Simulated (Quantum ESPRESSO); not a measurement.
# Simulated XPS, UPS and emission spectra of TlBr, part 8 of 17

Aim: the valence spectrum of TlBr from He I to hard X-rays, and which orbitals make each feature.

Quantum ESPRESSO 7.5; DFT, PBE, plane waves, ultrasoft GBRV pseudopotentials, scalar-relativistic (the session's first sound run).

So far. Step 5 (The base run: bands): On this path the gap is direct, 1.86 eV, with the valence top at X and the conduction bottom at X. Step 6 (With spin–orbit coupling: self-consistent run): The run ends at a pressure of 1.04 GPa.

### Step 9. With spin–orbit coupling: bands

Level of this step: DFT, PBE, plane waves, norm-conserving PseudoDojo pseudopotentials, with spin-orbit coupling (Quantum ESPRESSO).

The bands are solved at chosen points on the fixed potential.

bands.in

```
&control
  calculation = 'bands'
  prefix = 'pes'
  outdir = './tmp'
  pseudo_dir = './pp'
  verbosity = 'high'
/
&system
  ibrav = 0
  nat = 2
  ntyp = 2
  ecutwfc = 62.0
  ecutrho = 248.0
  occupations = 'smearing'
  nbnd = 36
  smearing = 'fd'
  degauss = 0.00147
  noncolin = .true.
  lspinorb = .true.
/
&electrons
  conv_thr = 1.2e-08
  mixing_beta = 0.5
  electron_maxstep = 120
  diago_full_acc = .true.
/
ATOMIC_SPECIES
Tl 204.3800 Tl.upf
Br 79.9040 Br.upf
CELL_PARAMETERS angstrom
 3.980000000 0.000000000 0.000000000
 0.000000000 3.980000000 0.000000000
 0.000000000 0.000000000 3.980000000
ATOMIC_POSITIONS crystal
Tl 0.000000000 0.000000000 0.000000000
Br 0.500000000 0.500000000 0.500000000
K_POINTS crystal
92
 0.00000000 0.00000000 0.00000000 1
 0.00000000 0.03333333 0.00000000 1
 0.00000000 0.06666667 0.00000000 1
 0.00000000 0.10000000 0.00000000 1
 0.00000000 0.13333333 0.00000000 1
 0.00000000 0.16666667 0.00000000 1
 ! [... 84 more points ...]
 0.50000000 0.50000000 0.03333333 1
 0.50000000 0.50000000 0.00000000 1
```

The run is started by

```bash
$ OMP_NUM_THREADS=1 mpirun -n 4 pw.x -nk 4 -in bands.in > bands.out
```

What it wrote:

```text
[banner, memory and clock lines left out]
Program PWSCF v.7.5 starts

          URL

     Atomic positions and unit cell read from directory:
     ./tmp/pes.save/

     Message from routine setup:
     using ibrav=0 with symmetry is DISCOURAGED, use correct ibrav instead

     G-vector sticks info

     bravais-lattice index     =            0
     lattice parameter (alat)  =       7.5211  a.u.
     unit-cell volume          =     425.4473 (a.u.)^3
     number of atoms/cell      =            2
     number of atomic types    =            2
     number of electrons       =        20.00
     number of Kohn-Sham states=           36
     kinetic-energy cutoff     =      62.0000  Ry
     charge density cutoff     =     248.0000  Ry
     Exchange-correlation= PBE
                           (   1   4   3   4   0   0   0)
     Non magnetic calculation with spin-orbit

     celldm(1)=   7.521110  celldm(2)=   0.000000  celldm(3)=   0.000000
     celldm(4)=   0.000000  celldm(5)=   0.000000  celldm(6)=   0.000000

     crystal axes: (cart. coord. in units of alat)
               a(1) = (   1.000000   0.000000   0.000000 )
               a(2) = (   0.000000   1.000000   0.000000 )
               a(3) = (   0.000000   0.000000   1.000000 )

     reciprocal axes: (cart. coord. in units 2 pi/alat)
               b(1) = (  1.000000  0.000000  0.000000 )
               b(2) = (  0.000000  1.000000  0.000000 )
               b(3) = (  0.000000  0.000000  1.000000 )

     PseudoPot. # 1 for Tl read from file:
     ./pp/Tl.upf
     Pseudo is Norm-conserving + core correction, Zval = 13.0
     Generated using ONCVPSP code by D. R. Hamann
     Using radial grid of 2130 points, 10 beta functions with:
                l(1) =   0
                l(2) =   0
                l(3) =   1
                l(4) =   1
                l(5) =   1
                l(6) =   1
                l(7) =   2
                l(8) =   2
                l(9) =   2
               l(10) =   2

     PseudoPot. # 2 for Br read from file:
     ./pp/Br.upf
     Pseudo is Norm-conserving + core correction, Zval =  7.0
     Generated using ONCVPSP code by D. R. Hamann
     Using radial grid of 1110 points, 10 beta functions with:
                l(1) =   0
                l(2) =   0
                l(3) =   1
                l(4) =   1
                l(5) =   1
                l(6) =   1
                l(7) =   2
                l(8) =   2
                l(9) =   2
               l(10) =   2

     atomic species   valence    mass     pseudopotential
     Tl               13.00   204.38000     Tl( 1.00)
     Br                7.00    79.90400     Br( 1.00)

     48 Sym. Ops., with inversion, found

                                    s                        frac. trans.

      isym =  1     identity

 cryst.   s( 1) = (     1          0          0      )
                  (     0          1          0      )
                  (     0          0          1      )

 cart.    s( 1) = (  1.0000000  0.0000000  0.0000000 )
                  (  0.0000000  1.0000000  0.0000000 )
                  (  0.0000000  0.0000000  1.0000000 )

      isym =  2     180 deg rotation - cart. axis [0,0,1]

 cryst.   s( 2) = (    -1          0          0      )
                  (     0         -1          0      )
                  (     0          0          1      )

 cart.    s( 2) = ( -1.0000000  0.0000000  0.0000000 )
                  (  0.0000000 -1.0000000  0.0000000 )
                  (  0.0000000  0.0000000  1.0000000 )

      isym =  3     180 deg rotation - cart. axis [0,1,0]

 cryst.   s( 3) = (    -1          0          0      )
                  (     0          1          0      )
                  (     0          0         -1      )

 cart.    s( 3) = ( -1.0000000  0.0000000  0.0000000 )
                  (  0.0000000  1.0000000  0.0000000 )
                  (  0.0000000  0.0000000 -1.0000000 )

      isym =  4     180 deg rotation - cart. axis [1,0,0]

 cryst.   s( 4) = (     1          0          0      )
                  (     0         -1          0      )
                  (     0          0         -1      )

 cart.    s( 4) = (  1.0000000  0.0000000  0.0000000 )
                  (  0.0000000 -1.0000000  0.0000000 )
                  (  0.0000000  0.0000000 -1.0000000 )

      isym =  5     180 deg rotation - cart. axis [1,1,0]

 cryst.   s( 5) = (     0          1          0      )
[...]
cart.    s( 5) = (  0.0000000  1.0000000  0.0000000 )
[...]
isym =  6     180 deg rotation - cart. axis [1,-1,0]

 cryst.   s( 6) = (     0         -1          0      )
[...]
cart.    s( 6) = (  0.0000000 -1.0000000  0.0000000 )
[...]
isym =  7      90 deg rotation - cart. axis [0,0,-1]

 cryst.   s( 7) = (     0         -1          0      )
[...]
cart.    s( 7) = (  0.0000000  1.0000000  0.0000000 )
[...]
isym =  8      90 deg rotation - cart. axis [0,0,1]

 cryst.   s( 8) = (     0          1          0      )
[...]
cart.    s( 8) = (  0.0000000 -1.0000000  0.0000000 )
[...]
isym =  9     180 deg rotation - cart. axis [1,0,1]

 cryst.   s( 9) = (     0          0          1      )
[...]
cart.    s( 9) = (  0.0000000  0.0000000  1.0000000 )
[...]
isym = 10     180 deg rotation - cart. axis [-1,0,1]

 cryst.   s(10) = (     0          0         -1      )
[...]
cart.    s(10) = (  0.0000000  0.0000000 -1.0000000 )
[...]
isym = 11      90 deg rotation - cart. axis [0,1,0]

 cryst.   s(11) = (     0          0         -1      )
[...]
cart.    s(11) = (  0.0000000  0.0000000  1.0000000 )
[...]
isym = 12      90 deg rotation - cart. axis [0,-1,0]

 cryst.   s(12) = (     0          0          1      )
[...]
cart.    s(12) = (  0.0000000  0.0000000 -1.0000000 )
[...]
isym = 13     180 deg rotation - cart. axis [0,1,1]

 cryst.   s(13) = (    -1          0          0      )
[...]
cart.    s(13) = ( -1.0000000  0.0000000  0.0000000 )
[...]
isym = 14     180 deg rotation - cart. axis [0,1,-1]

 cryst.   s(14) = (    -1          0          0      )
[...]
cart.    s(14) = ( -1.0000000  0.0000000  0.0000000 )
[...]
isym = 15      90 deg rotation - cart. axis [-1,0,0]

 cryst.   s(15) = (     1          0          0      )
[...]
cart.    s(15) = (  1.0000000  0.0000000  0.0000000 )
[...]
k(   12) = (   0.0000000   0.3666667   0.0000000), wk =   0.0108696
        k(   13) = (   0.0000000   0.4000000   0.0000000), wk =   0.0108696
        k(   14) = (   0.0000000   0.4333333   0.0000000), wk =   0.0108696
        k(   15) = (   0.0000000   0.4666667   0.0000000), wk =   0.0108696
        k(   16) = (   0.0000000   0.5000000   0.0000000), wk =   0.0108696
[...]
cryst. coord.
[...]
k(   85) = (   0.5000000   0.5000000   0.2333333), wk =   0.0108696
        k(   86) = (   0.5000000   0.5000000   0.2000000), wk =   0.0108696
        k(   87) = (   0.5000000   0.5000000   0.1666667), wk =   0.0108696
        k(   88) = (   0.5000000   0.5000000   0.1333333), wk =   0.0108696
        k(   89) = (   0.5000000   0.5000000   0.1000000), wk =   0.0108696
        k(   90) = (   0.5000000   0.5000000   0.0666667), wk =   0.0108696
        k(   91) = (   0.5000000   0.5000000   0.0333333), wk =   0.0108696
        k(   92) = (   0.5000000   0.5000000   0.0000000), wk =   0.0108696

     Dense  grid:    28113 G-vectors     FFT dimensions: (  40,  40,  40)

     Dynamical RAM for                 wfc:       3.85 MB

     Dynamical RAM for     wfc (w. buffer):       3.85 MB

     Dynamical RAM for           str. fact:       0.86 MB

     Dynamical RAM for           local pot:       0.00 MB

     Dynamical RAM for          nlocal pot:       3.64 MB

     Dynamical RAM for                qrad:       6.62 MB

     Dynamical RAM for          rho,v,vnew:      11.01 MB

     Dynamical RAM for           G-vectors:       1.82 MB

     Dynamical RAM for          h,s,v(r/c):       0.24 MB

     Dynamical RAM for          <psi|beta>:       0.07 MB

     Dynamical RAM for                 psi:       7.71 MB

     Dynamical RAM for                hpsi:       7.71 MB

     Dynamical RAM for      wfcinit/wfcrot:       5.81 MB

     The potential is recalculated from file :
     ./tmp/pes.save/charge-density

     Starting wfcs are   26 randomized atomic wfcs +   10 random wfcs

     Band Structure Calculation
     Davidson diagonalization with overlap

     Computing kpt #:     1  of    23 on this pool

     Computing kpt #:     2  of    23 on this pool

     Computing kpt #:     3  of    23 on this pool

     Computing kpt #:     4  of    23 on this pool

     Computing kpt #:     5  of    23 on this pool

     Computing kpt #:     6  of    23 on this pool

     Computing kpt #:     7  of    23 on this pool

     Computing kpt #:     8  of    23 on this pool

     Computing kpt #:     9  of    23 on this pool

     Computing kpt #:    10  of    23 on this pool

     Computing kpt #:    11  of    23 on this pool

     Computing kpt #:    12  of    23 on this pool

     Computing kpt #:    13  of    23 on this pool

     Computing kpt #:    14  of    23 on this pool

     Computing kpt #:    15  of    23 on this pool

     Computing kpt #:    16  of    23 on this pool

     Computing kpt #:    17  of    23 on this pool

     Computing kpt #:    18  of    23 on this pool

     Computing kpt #:    19  of    23 on this pool

     Computing kpt #:    20  of    23 on this pool

     Computing kpt #:    21  of    23 on this pool

     Computing kpt #:    22  of    23 on this pool

     Computing kpt #:    23  of    23 on this pool

     ethr =  6.00E-11,  avg # of iterations = 55.0

     End of band structure calculation

          k = 0.0000 0.0000 0.0000 (  3431 PWs)   bands (ev):

    -8.4314  -8.4314  -5.9364  -5.9364  -5.9364  -5.9364  -3.7878  -3.7878
    -3.7878  -3.7878  -3.6685  -3.6685   0.7080   0.7080   3.6265   3.6265
     4.1821   4.1821   4.1821   4.1821  11.0055  11.0055  12.3570  12.3570
    12.3570  12.3570  13.1589  13.1589  13.1589  13.1589  16.5010  16.5010
    18.7583  18.7583  18.7583  18.7583

          k = 0.0000 0.0333 0.0000 (  3483 PWs)   bands (ev):

    -8.4290  -8.4290  -5.9364  -5.9364  -5.9361  -5.9361  -3.7878  -3.7878
    -3.7873  -3.7873  -3.6690  -3.6690   0.6977   0.6977   3.6326   3.6326
     4.1870   4.1870   4.1871   4.1871  10.9623  10.9623  12.3383  12.3383
    12.3641  12.3641  13.1403  13.1403  13.1656  13.1656  16.5797  16.5797
    18.7254  18.7254  18.7481  18.7481

          k = 0.0000 0.0667 0.0000 (  3503 PWs)   bands (ev):

    -8.4219  -8.4219  -5.9365  -5.9365  -5.9354  -5.9354  -3.7879  -3.7879
    -3.7856  -3.7856  -3.6706  -3.6706   0.6672   0.6672   3.6506   3.6506
     4.2016   4.2016   4.2022   4.2022  10.8353  10.8353  12.2653  12.2653
    12.3851  12.3851  13.0855  13.0855  13.2168  13.2168  16.7968  16.7968
    18.6449  18.6449  18.7071  18.7071

          k = 0.0000 0.1000 0.0000 (  3511 PWs)   bands (ev):

    -8.4103  -8.4103  -5.9367  -5.9367  -5.9342  -5.9342  -3.7880  -3.7880
    -3.7828  -3.7828  -3.6730  -3.6730   0.6180   0.6180   3.6803   3.6803
     4.2254   4.2254   4.2281   4.2281  10.6311  10.6311  12.1265  12.1265
    12.4201  12.4201  12.9971  12.9971  13.3556  13.3556  17.1090  17.1090
    18.5520  18.5520  18.6442  18.6442

          k = 0.0000 0.1333 0.0000 (  3531 PWs)   bands (ev):

[...]
18.4766  18.4766  18.5905  18.5905

          k = 0.0000 0.1667 0.0000 (  3531 PWs)   bands (ev):

[...]
18.4426  18.4426  18.4469  18.4469

          k = 0.0000 0.2000 0.0000 (  3523 PWs)   bands (ev):

[...]
18.1444  18.1444  18.4951  18.4951

          k = 0.0000 0.2333 0.0000 (  3511 PWs)   bands (ev):

[...]
18.3049  18.3049  18.6713  18.6713

          k = 0.0000 0.2667 0.0000 (  3519 PWs)   bands (ev):

[...]
18.4009  18.4009  18.7719  18.7719

          k = 0.0000 0.3000 0.0000 (  3507 PWs)   bands (ev):

[...]
18.5104  18.5104  18.8755  18.8755

          k = 0.0000 0.3333 0.0000 (  3499 PWs)   bands (ev):

[...]
18.6472  18.6472  18.9040  18.9040

          k = 0.0000 0.3667 0.0000 (  3499 PWs)   bands (ev):

[...]
18.8106  18.8106  18.9193  18.9193

          k = 0.0000 0.4000 0.0000 (  3511 PWs)   bands (ev):

[...]
18.9312  18.9312  18.9941  18.9941

          k = 0.0000 0.4333 0.0000 (  3498 PWs)   bands (ev):

[...]
18.9399  18.9399  19.1820  19.1820

          k = 0.0000 0.4667 0.0000 (  3522 PWs)   bands (ev):

[...]
18.9454  18.9454  19.3324  19.3324

          k = 0.0000 0.5000 0.0000 (  3514 PWs)   bands (ev):

[...]
18.9472  18.9472  19.3807  19.3807

[...]
16.8542  16.8542  19.5210  19.5210

          k = 0.2000 0.2000 0.0000 (  3509 PWs)   bands (ev):

[...]
17.1190  17.1190  19.5772  19.5772

          k = 0.1667 0.1667 0.0000 (  3531 PWs)   bands (ev):

[...]
17.4128  17.4128  19.3164  19.3164

          k = 0.1333 0.1333 0.0000 (  3527 PWs)   bands (ev):

[...]
17.7316  17.7316  18.9112  18.9112

          k = 0.1000 0.1000 0.0000 (  3535 PWs)   bands (ev):

[...]
18.0667  18.0667  18.5764  18.5764

          k = 0.0667 0.0667 0.0000 (  3513 PWs)   bands (ev):

[...]
18.3966  18.3966  18.5737  18.5737

          k = 0.0333 0.0333 0.0000 (  3493 PWs)   bands (ev):

    -8.4267  -8.4267  -5.9363  -5.9363  -5.9360  -5.9360  -3.7876  -3.7876
    -3.7869  -3.7869  -3.6696  -3.6696   0.6878   0.6878   3.6371   3.6371
     4.1740   4.1740   4.2108   4.2108  10.9220  10.9220  12.2948  12.2948
    12.3917  12.3917  13.0680  13.0680  13.2327  13.2327  16.6506  16.6506
    18.6620  18.6620  18.7210  18.7210

          k = 0.0000 0.0000 0.0000 (  3431 PWs)   bands (ev):

    -8.4314  -8.4314  -5.9364  -5.9364  -5.9364  -5.9364  -3.7878  -3.7878
    -3.7878  -3.7878  -3.6685  -3.6685   0.7080   0.7080   3.6265   3.6265
     4.1821   4.1821   4.1821   4.1821  11.0055  11.0055  12.3570  12.3570
    12.3570  12.3570  13.1589  13.1589  13.1589  13.1589  16.5010  16.5010
    18.7583  18.7583  18.7583  18.7583

          k = 0.0333 0.0333 0.0333 (  3488 PWs)   bands (ev):

[... further rows ...]
```

Run time: 89 s. Hardware: 4 MPI ranks of Arm Neoverse V1, shared host.

Numbers from this step:

```yaml
gap_on_the_path: 1.252 eV
least_direct_gap_on_the_path: 1.652 eV
valence_top_on_path: 0 eV
```

Electronic bands along the path, in eV, zero at the valence-band maximum; v1 is the highest filled band, c1 the lowest empty one:

```tsv
point	v4	v3	v2	v1	c1	c2	c3	c4
Γ	-1.18	-1.18	-1.18	-1.18	5.64	5.64	6.99	6.99
0.47 of the way	-0.97	-0.97	-0.90	-0.90	3.93	3.93	6.00	6.00
X	-0.68	-0.68	0.00	0.00	1.65	1.65	5.15	5.15
0.47 of the way	-1.09	-1.09	-0.75	-0.75	3.01	3.01	4.94	4.94
M	-2.97	-2.97	-0.77	-0.77	4.20	4.20	5.11	5.11
0.53 of the way	-1.02	-1.02	-0.35	-0.35	3.42	3.42	5.33	5.33
Γ	-1.18	-1.18	-1.18	-1.18	5.64	5.64	6.99	6.99
0.47 of the way	-1.71	-1.71	-0.47	-0.47	3.73	3.73	5.03	5.03
R	-1.85	-1.85	-1.85	-1.85	1.25	1.25	2.44	2.44
0.53 of the way	-1.47	-1.47	-1.25	-1.25	3.01	3.01	3.93	3.93
X	-0.68	-0.68	0.00	0.00	1.65	1.65	5.15	5.15
jump to R	-1.85	-1.85	-1.85	-1.85	1.25	1.25	2.44	2.44
0.47 of the way	-2.45	-2.45	-1.47	-1.47	2.56	2.56	3.54	3.54
M	-2.97	-2.97	-0.77	-0.77	4.20	4.20	5.11	5.11
```

The two runs compared:

```tsv
quantity	this run	base run	difference
gap on the path (eV)	1.2517	1.863	-0.611
least direct gap on the path (eV)	1.6523	1.863	-0.211
```

The two runs differ clearly in the gap on the path: 1.25 eV against 1.86 eV.

[end of part 8 of 17]

[Logs are printed without paths, hosts, clocks, repeated set-up lines and the standing remarks that a program may print on its own settings, such as how far it seeks lower states.]

[Hosts, paths, dates, database ids (printed as entryN), source tags and the programs' standing remarks are cut or masked in the printed files.]

[Maps of the electrostatic potential energy from the unnamed code leave out the sawtooth potential of an applied field or a dipole correction, so their vacuum need not be flat; work functions include it.]

[Peak lists hold at most the 14 tallest peaks of each spectrum; further lines can be left out.]
